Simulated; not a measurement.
# The hydrogen interstitial H_i (6-fold void) in LiTaF6 (R-3) at charge 0, part 2 of 2

Aim: the structure, spin and electronic states of H_i (6-fold void) in LiTaF6 (R-3) with charge 0. The model is a cell of 64 host atoms with 1 H put in.

Plane-wave PAW DFT, PBEsol; relaxation and single points of a defect supercell.

So far: Set-up; Geometry, PBEsol.

**3. Levels and charges at this geometry**

Level of this step: plane-wave PAW DFT, PBEsol; single point of a neutral defect supercell on the structure relaxed with PBEsol.

This run also reports how far each state near the gap is spread, and the spin density at the nuclei.

q0_M1.point/input.yaml

```yaml
crystal:
  checkpoint: "../q0_M1.relax.run"
  host: checkpoint
basis:
  ecutwfc: 420
  xc_grid: 2
hamiltonian:
  xc: pbesol
kpoints:
  mp_grid: { grid: [1, 1, 1], shift: [0.25, 0.25, 0.25] }
magnetization:
  spin_polarized: true
  initial_magnetization: 1
  spin_locking: { lock_magnetization: hard }
scf:
  occupations: { method: fixed }
  max_iter: 100
output:
  forces: true
  eigenvalues: true
  charged_corrections:
    epsilon: 2.05
    static_epsilon: 6.02
    defect_position: [0.403011, 0.403011, 0.403011]
  eigenstates: { localisation: true }
  populations: true
  efg: {}
checkpoint:
  read: "../q0_M1.relax.run"
  write: "../q0_M1.point.run"
  compress: false
  write_wavefunctions: false
  write_every: 100000
```

Started as:

```sh
$ dft run input.yaml --threads 4 --pin off --max-ram 6594MiB --backend cpu --events-out ev --progress --plain --runs-dir out
```

Numbers of over 12 decimals in the logs are rounded to 6 here.

Output:

```text
[...]
crystal.checkpoint: the structure is that of <dir>, a `relax` run, at its step 6: its result, under pbesol at a charge of 0 e; 65 atoms read, 0 with a starting moment; crystal.structure_sha256 for this input is
Ta: output.efg is read without spin–orbit coupling, which moves field gradients at and beside such atoms by some per cent and up to a factor of two; PAW files take it under magnetization.noncollinear and magnetization.spin_orbit
[...]
Crystal: 65 atoms, lattice volume = 974.976 Å³
Basis set: ecut = 420 eV, 19063 PW (Γ), exchange–correlation on 150×150×150 points (8 copies of the dense FFT grid, shifted against one another)
Bands: 298, of which v1, the nominal top of the filled ones, is band 233 counted from 1 (232 counted from 0)
Symmetry: 1 space group operations
[...]
k-points: 1
[...]
Stability of the state it starts from, as read at its close in the collinear treatment: not read negative (Ritz values of 1 − χ₀K, real part plus size of imaginary part, from 0.93 to 1.0, by its mixing steps under no symmetry); [...]
Starting moments: Σ|m| = 1 μB on 65 of 65 sites; this step starts from the density that it was given
[...]
SCF iter   1: F=—  HF=-118584.273045 eV  |F-HF|=—  |Δ(HF+E_count)|=         —  Δρ=1.25e-6 (↑1.25e-6 ↓1.18e-6)  dr2=4.05e-8  dr2_m=5.19e-10  M=1.000 μB ∫|m|=1.015 μB  β_m=0.30  ethr=2.75e-11  ⟨swp⟩=3.5  Hψ=965  notcnv=0
[...]
SCF iter   2: F=-118584.273045 eV  HF=-118584.273045 eV  |F-HF|=1.06e-8  |Δ(HF+E_count)|=  8.44e-10  Δρ=4.53e-7 (↑4.53e-7 ↓4.20e-7)  dr2=7.22e-9  dr2_m=2.95e-10  M=1.000 μB ∫|m|=1.015 μB  ethr=8.70e-12  ⟨swp⟩=3.5  Hψ=1250  notcnv=0
SCF 1 converged in 2 iterations: F = -118584.273045 eV  dr2 = 7.22e-9
[...]
SCF converged after 2 iterations
[...]
Magnetization: 1.0000 μB (233.0000 up, 232.0000 down)
Absolute magnetization: 1.0156 μB (∫|ρ↑−ρ↓|, with the PAW one-centre terms)
[...]
Per-site moments (μB) at R_I (Å): [(-2.917802653341956e-5, 0.836821), (6.059932810916151e-6, 0.786248), (0.00394908, 0.786583), [... 62 left out ...]
Free energy (F): -118584.273045 eV
[...]
Internal energy: -118584.273045 eV  (E = F + TS)
E sigma→0 (E₀):  -118584.273045 eV
Fermi energy:    1.598925 (↑ 1.598925, ↓ -0.953750) eV
[...]
--- Forces (eV/Å), atoms counted from 1 ---
  atom   1  Li     0.00042431    -0.00013216     0.00075848
  atom   2  Ta     0.00031788     0.00010179    -0.00059565
  [... 10 atoms left out ...]
  atom  13  F     -0.00017954    -0.00030295    -0.00090554
  atom  14  F      0.00040862     0.00026311     0.00066987
  [... 4 atoms left out ...]
  atom  19  F     -0.00072057     0.00010813    -0.00091392
  [... 3 atoms left out ...]
  atom  23  F     -0.00071573    -0.00058886     0.00108817
  atom  24  F      0.00019856     0.00026007     0.00017504
  [... 11 atoms left out ...]
  atom  36  F      0.00064079     0.00013717    -0.00129991
  [... 1 atom left out ...]
  atom  38  F      0.00058743    -0.00076446     0.00103306
  [... 1 atom left out ...]
  atom  40  F     -0.00004743     0.00048492     0.00067966
  [... 17 atoms left out ...]
  atom  58  Ta    -0.00101759    -0.00018799    -0.00288505
  [... 6 atoms left out ...]
  atom  65  H     -0.00087094     0.00008820    -0.00224352
  max |Σ_I F_I| component: 6.55e-6 eV/Å
--- PAW observables at the nuclei: V_zz in 10²¹ V/m², potentials from the cell's mean, atoms counted from 1 ---
  [... 24 lines on atoms farther from the defect left out ...]
  atom  13  F  V_zz =    +5.124415   η = 0.0148   by run symmetry: allowed
            electrostatic potential = -733.426840 V   contact ρ = 3109.873986 e/Å³   contact ρ_s (e/Å³): all electrons +0.055657, valence +0.066446
  atom  14  F  V_zz =    +5.129098   η = 0.0166   by run symmetry: allowed
[...]
atom  19  F  V_zz =    +5.125148   η = 0.0147   by run symmetry: allowed
[...]
atom  23  F  V_zz =    +5.126962   η = 0.0163   by run symmetry: allowed
[...]
atom  24  F  V_zz =    +5.123327   η = 0.0167   by run symmetry: allowed
[...]
atom  36  F  V_zz =    +5.123336   η = 0.0152   by run symmetry: allowed
[...]
atom  38  F  V_zz =    +5.124622   η = 0.0168   by run symmetry: allowed
[...]
atom  40  F  V_zz =    +5.127680   η = 0.0169   by run symmetry: allowed
[...]
atom  58  Ta V_zz =    +0.418419   η = 0.0521   by run symmetry: allowed
[...]
atom  65  H  V_zz =    +0.000768   η = 0.5906   by run symmetry: allowed
[...]
--- Band table (eV) ---
[...]
--- Löwdin populations: 65 sites ---
  site symbol       q [e]    m [muB]
     0     Li      2.2443     0.0031
     1     Ta     10.9214     0.0000
  [... 10 atoms left out ...]
    12      F      7.4361     0.0030
    13      F      7.4362     0.0031
  [... 4 atoms left out ...]
    18      F      7.4362     0.0030
  [... 3 atoms left out ...]
    22      F      7.4362     0.0031
    23      F      7.4362     0.0027
  [... 11 atoms left out ...]
    35      F      7.4362     0.0029
  [... 1 atom left out ...]
    37      F      7.4362     0.0028
  [... 1 atom left out ...]
    39      F      7.4362     0.0032
  [... 17 atoms left out ...]
    57     Ta     10.9243     0.0012
  [... 6 atoms left out ...]
    64      H      0.9882     0.9448
  spilling = 0.003779 (of n_electrons = 465.000000)
```

Elapsed: 30 s, on 4 threads of Arm Neoverse V2, shared host; peak memory 2.9 GiB; 1.9 min of CPU time.

States next to the filling edge at the first k-point, on the run's own zero (eigenstates.tsv). The participation number counts the atoms that a state is spread over, of 65; bands count from 0.

```
spin  band  energy (eV)  occupation  participation  largest share on  share
down   226       -0.965        1.00           38.8               F28   0.04
down   227       -0.965        1.00           41.4               F43   0.04
down   228       -0.964        1.00           30.9               F48   0.04
down   229       -0.964        1.00           37.4               F35   0.04
down   230       -0.964        1.00           38.7               F54   0.04
down   231       -0.954        1.00           48.4               F27   0.02
down   232        5.426        0.00           19.4              Ta58   0.09
down   233        5.438        0.00           19.3              Ta50   0.08
down   234        5.438        0.00           19.3              Ta26   0.08
down   235        5.451        0.00           14.8              Ta58   0.13
down   236        5.456        0.00           19.2              Ta58   0.08
  up   227       -0.967        1.00           38.4               F43   0.04
  up   228       -0.967        1.00           32.6                F8   0.05
  up   229       -0.967        1.00           41.2                F6   0.04
  up   230       -0.965        1.00           47.8               F30   0.03
  up   231       -0.956        1.00           48.3               F30   0.02
  up   232        1.599        1.00            1.4               H65   0.84
  up   233        5.425        0.00           19.4              Ta58   0.09
  up   234        5.437        0.00           19.3              Ta50   0.08
  up   235        5.437        0.00           19.3              Ta26   0.08
  up   236        5.450        0.00           15.5              Ta58   0.12
  up   237        5.455        0.00           19.2              Ta58   0.08
```

Under PBEsol at one point at (¼, ¼, ¼), the highest filled state is spin up, spread over 1 of 65 atoms, and the lowest empty one, 3.83 eV above it, is spin up, spread over 19 of 65 atoms.

Löwdin populations of the atoms near the centre, and their excess over far atoms of the same element, which can also hold differences between inequivalent host sites (the log counts sites from 0):

```
atom  distance from the centre (Å)  electrons  excess
 H65                          0.75      0.988       -
 F19                          2.21      7.436   0.000
 F13                          2.21      7.436   0.000
 F36                          2.22      7.436   0.000
Ta58                          2.66     10.924   0.003
 F40                          2.88      7.436   0.000
 F23                          2.88      7.436   0.000
 F14                          2.89      7.436   0.000
```

The largest moments in the atoms' spheres: H65 0.83, F40 0.00, F23 0.00, F14 0.00, F13 0.00, F19 0.00 μB.

Isotropic hyperfine couplings from the contact spin densities (Fermi contact term with core polarisation, no dipolar part), the largest:

```
atom  isotope  distance from the centre (Å)  contact spin density (e/Å³)  A (MHz)
 H65       1H                          0.75                         2.13   1408.3
 F40      19F                          2.88                       0.0607     37.9
 F23      19F                          2.88                       0.0594     37.0
 F14      19F                          2.89                       0.0592     36.9
 F13      19F                          2.21                       0.0557     34.7
 F19      19F                          2.21                       0.0551     34.3
  F4      19F                          3.43                       0.0544     33.9
  F3      19F                          3.43                       0.0541     33.8
 F36      19F                          2.22                       0.0531     33.1
  F5      19F                          3.44                       0.0527     32.9
```

**4. A twin run**

The first relaxation is repeated from undisplaced atoms, with a change in its input.

q0_M1.try1/input.yaml

```yaml
crystal:
  lattice:
    - [2.78168807, 1.60600837, 4.54669953]
    - [-2.78168807, 1.60600837, 4.54669953]
    - [0.0, -3.21201669, 4.54669955]
  atoms:
    - { symbol: Li, position: [0.5, 0.5, 0.5] }
    - { symbol: Ta, position: [0.0, 0.0, 0.0] }
    - { symbol: F, position: [0.75164076, 0.24222292, 0.76398312] }
    - { symbol: F, position: [0.24222292, 0.76398312, 0.75164076] }
    - { symbol: F, position: [0.76398312, 0.75164076, 0.24222292] }
    - { symbol: F, position: [0.24835924, 0.75777708, 0.23601688] }
    - { symbol: F, position: [0.75777708, 0.23601688, 0.24835924] }
    - { symbol: F, position: [0.23601688, 0.24835924, 0.75777708] }
  supercell: [2, 2, 2]
  defects:
    - { interstitial: { symbol: H, position: [0.403011, 0.403011, 0.403011] } }
basis:
  ecutwfc: 420
  xc_grid: 2
hamiltonian:
  xc: pbesol
kpoints:
  mp_grid: { grid: [1, 1, 1], shift: [0.25, 0.25, 0.25] }
magnetization:
  spin_polarized: true
  initial_magnetization: 1
  spin_locking: { lock_magnetization: hard }
scf:
  occupations: { method: fermi_dirac, width: 0.01 }
  max_iter: 100
output:
  forces: true
  charged_corrections:
    epsilon: 2.05
    static_epsilon: 6.02
    defect_position: [0.403011, 0.403011, 0.403011]
relax:
  f_tol: 0.02
  max_steps: 40
  escape_saddle: false
```

Output:

```text
[...]
Crystal: 65 atoms, lattice volume = 974.976 Å³
Basis set: ecut = 420 eV, 19063 PW (Γ), exchange–correlation on 150×150×150 points (8 copies of the dense FFT grid, shifted against one another)
Bands: 298, of which v1, the nominal top of the filled ones, is band 233 counted from 1 (232 counted from 0)
Symmetry: 3 space group operations
[...]
k-points: 1
[...]
Starting moments: Σ|m| = 1 μB on 65 of 65 sites
[...]
SCF iter   1: F=—  HF=-118565.618503 eV  |F-HF|=—  |Δ(HF+E_count)|=         —  Δρ=3.94e-2 (↑3.94e-2 ↓3.83e-2)  dr2=7.96e1  dr2_m=3.96e-1  M=1.000 μB ∫|m|=1.046 μB  β_m=0.30  ethr=3.10e-3  ⟨swp⟩=6.0  Hψ=2202  notcnv=0  defer=14
[...]
SCF iter  11: F=-118584.084541 eV  HF=-118584.084541 eV  |F-HF|=9.15e-9  |Δ(HF+E_count)|=   1.17e-7  Δρ=1.78e-6 (↑1.78e-6 ↓1.52e-6)  dr2=1.39e-7  dr2_m=7.87e-10  M=1.000 μB ∫|m|=1.026 μB  ethr=7.67e-10  ⟨swp⟩=1.0  Hψ=1581  notcnv=0
SCF 1 converged in 11 iterations: F = -118584.084541 eV  dr2 = 1.39e-7
[...]
relax step   1: F+E_penalty+E_count = -118584.08454111 eV  Δ(F+E_penalty+E_count) = +0.000e0 eV  max|allowed force component| = 6.254e-1 eV/Å  Δτ_max = 0.0000 Å  (11 SCF iters, dr2 threshold 1.00e-5 eV, accepted)
[...]
relax step   2: F+E_penalty+E_count = -118584.19488487 eV  Δ(F+E_penalty+E_count) = -1.103e-1 eV  max|allowed force component| = 3.279e-1 eV/Å  Δτ_max = 0.1979 Å  (6 SCF iters, dr2 threshold 2.44e-5 eV, accepted)
[...]
relax step   5: F+E_penalty+E_count = -118584.27255345 eV  Δ(F+E_penalty+E_count) = -4.560e-3 eV  max|allowed force component| = 1.707e-2 eV/Å  Δτ_max = 0.1108 Å  (7 SCF iters, dr2 threshold 5.64e-7 eV, accepted)
[...]
relax step   7: F+E_penalty+E_count = -118584.27300399 eV  Δ(F+E_penalty+E_count) = -4.502e-4 eV  max|allowed force component| = 3.729e-3 eV/Å  Δτ_max = 0.0430 Å  (7 SCF iters, accepted)
NSCF: frozen V_eff on 1 k-points
[...]
SCF converged after 7 iterations
[...]
Magnetization: 1.0000 μB (233.0000 up, 232.0000 down)
Absolute magnetization: 1.0156 μB (∫|ρ↑−ρ↓|, with the PAW one-centre terms)
[...]
Per-site moments (μB) at R_I (Å): [(-2.9494496911349923e-5, 0.837160), (6.083262265929196e-6, 0.786258), (0.00396188, 0.786614), [... 62 left out ...]
Free energy (F): -118584.273004 eV
[...]
Internal energy: -118584.273004 eV  (E = F + TS)
E sigma→0 (E₀):  -118584.273004 eV
Fermi energy:    3.506027 (↑ 3.509338, ↓ 2.237773) eV
[...]
--- Forces (eV/Å), atoms counted from 1 ---
  atom   1  Li     0.00000000    -0.00000000    -0.00006153
  atom   2  Ta     0.00000000     0.00000000     0.00016001
  [... 10 atoms left out ...]
  atom  13  F     -0.00043236     0.00137338     0.00102592
  atom  14  F     -0.00082064     0.00024731    -0.00098103
  [... 4 atoms left out ...]
  atom  19  F      0.00140556    -0.00031226     0.00102592
  [... 3 atoms left out ...]
  atom  23  F      0.00062449     0.00058704    -0.00098103
  atom  24  F      0.00054911    -0.00089750    -0.00145357
  [... 11 atoms left out ...]
  atom  36  F     -0.00097320    -0.00106112     0.00102592
  [... 1 atom left out ...]
  atom  38  F     -0.00105181    -0.00002680    -0.00145357
  [... 1 atom left out ...]
  atom  40  F      0.00019615    -0.00083435    -0.00098103
  [... 17 atoms left out ...]
  atom  58  Ta     0.00000000     0.00000000     0.00373107
  [... 6 atoms left out ...]
  atom  65  H      0.00000000    -0.00000000    -0.00120295
  max |Σ_I F_I| component: 1.17e-4 eV/Å
--- Band table (eV) ---
[...]
--- Relaxed structure (7 steps of the walk, 7 accepted, 0 SCFs on fresh bases) ---
  F+E_penalty+E_count = -118584.27300399 eV   max|allowed force component| = 3.729e-3 eV/Å
  atoms:
    - { symbol: Li, position: [0.250443, 0.250443, 0.250443] }
    - { symbol: Ta, position: [0.000414, 0.000414, 0.000414] }
    [... 10 atoms left out ...]
    - { symbol: F, position: [0.382419, 0.376741, 0.622398] }
    - { symbol: F, position: [0.122744, 0.379496, 0.619972] }
    [... 4 atoms left out ...]
    - { symbol: F, position: [0.376741, 0.622398, 0.382419] }
    [... 3 atoms left out ...]
    - { symbol: F, position: [0.379496, 0.619972, 0.122744] }
    - { symbol: F, position: [0.117689, 0.624865, 0.379756] }
    [... 11 atoms left out ...]
    - { symbol: F, position: [0.622398, 0.382419, 0.376741] }
    [... 1 atom left out ...]
    - { symbol: F, position: [0.624865, 0.379756, 0.117689] }
    [... 1 atom left out ...]
    - { symbol: F, position: [0.619972, 0.122744, 0.379496] }
    [... 17 atoms left out ...]
    - { symbol: Ta, position: [0.500713, 0.500713, 0.500713] }
    [... 6 atoms left out ...]
    - { symbol: H, position: [0.375552, 0.375552, 0.375552] }
```

The job ended after 3.6 min (4 threads; peak memory 3 GiB; 14 min of CPU time).

The change under test: symmetric start. Keys that steer the run, such as step limits, occupations and the start, can differ too, as the input shows.

Step by step:

```
step  energy less that of the first step (eV)  largest force component (eV/Å)
   1                                   0.0000                          0.6254
   2                                  -0.1103                          0.3279
   3                                  -0.1606                          0.1674
   4                                  -0.1835                          0.0631
   5                                  -0.1880                          0.0171
   6                                  -0.1880                          0.0171
   7                                  -0.1885                          0.0037
```

The run keeps the 3 symmetry operations that it works with, so distortions that break them were not tested.

The atoms that moved most (Å):

```
atom      dx      dy      dz  length
 H65   0.000   0.000  -0.749   0.749
 F19  -0.002   0.004   0.024   0.024
 F36   0.005   0.000   0.024   0.024
 F13  -0.003  -0.004   0.024   0.024
 F40   0.019  -0.002   0.010   0.022
 F23  -0.008   0.017   0.010   0.022
 F14  -0.011  -0.015   0.010   0.022
 F56   0.003  -0.001   0.020   0.020
```

With the change (symmetric start) the relaxation ends 0.000 eV above the first, level with it.

**5. Outcome**

```json
{
  "charge": "0",
  "total moment": "1.00 μB, locked in the input",
  "energy gained in the first finished relaxation of this state as set up": "1.33 eV, from the start as set up",
  "largest displacement from the places given at the start": "0.75 Å",
  "neighbours of H65": "F 2.77, F 2.77, F 2.77, F 2.79, F 2.79, F 2.80, F 2.80, F 2.80, F 2.81, F 2.81, F 2.82, F 2.82 Å",
  "highest filled state at the first k-point": "spin up, spread over 1 of 65 atoms",
  "lowest empty state at the first k-point": "3.83 eV above it, spin up, spread over 19 of 65 atoms",
  "largest moment in an atom's sphere": "0.83 μB on H65",
  "largest contact hyperfine coupling": "1408 MHz (1H, H65)"
}
```

**Reading.** At charge 0 the cell relaxes by 1.33 eV from its start (a figure that depends in part on that start) in its first finished relaxation; after the last one (PBEsol) atoms stand up to 0.75 Å from the places given at the start; at the first k-point the highest filled state is spread over 1 of 65 atoms and the lowest empty one lies 3.83 eV above it. The energy fell by 1.334 eV from the randomly displaced start; against the sites as typed, H65 ends farthest off, by 0.75 Å, once the mean shift is taken out. H65 ends 0.75 Å from where it was put, so the defect's name tells the start alone. With the change (symmetric start) the relaxation ends 0.000 eV above the first, level with it. Keep in mind: one k-point off the zone centre stands for the whole zone; PBEsol makes the gap too small and tends to spread out bound carriers; spin–orbit coupling, which can matter with heavy atoms, is left out.

[Logs are printed without paths, hosts, clocks, repeated set-up lines and the standing remarks that a program may print on its own settings, such as how far it seeks lower states.]

[Hosts, paths, dates, database ids (printed as entryN), source tags and the programs' standing remarks are cut or masked in the printed files.]

[A defect's name tells the site on which it was built; relaxed atoms can leave that site.]

[For some hosts the program warned that the k-mesh of the response run may be too coarse for force constants and the static dielectric constant; such warnings are not shown here.]
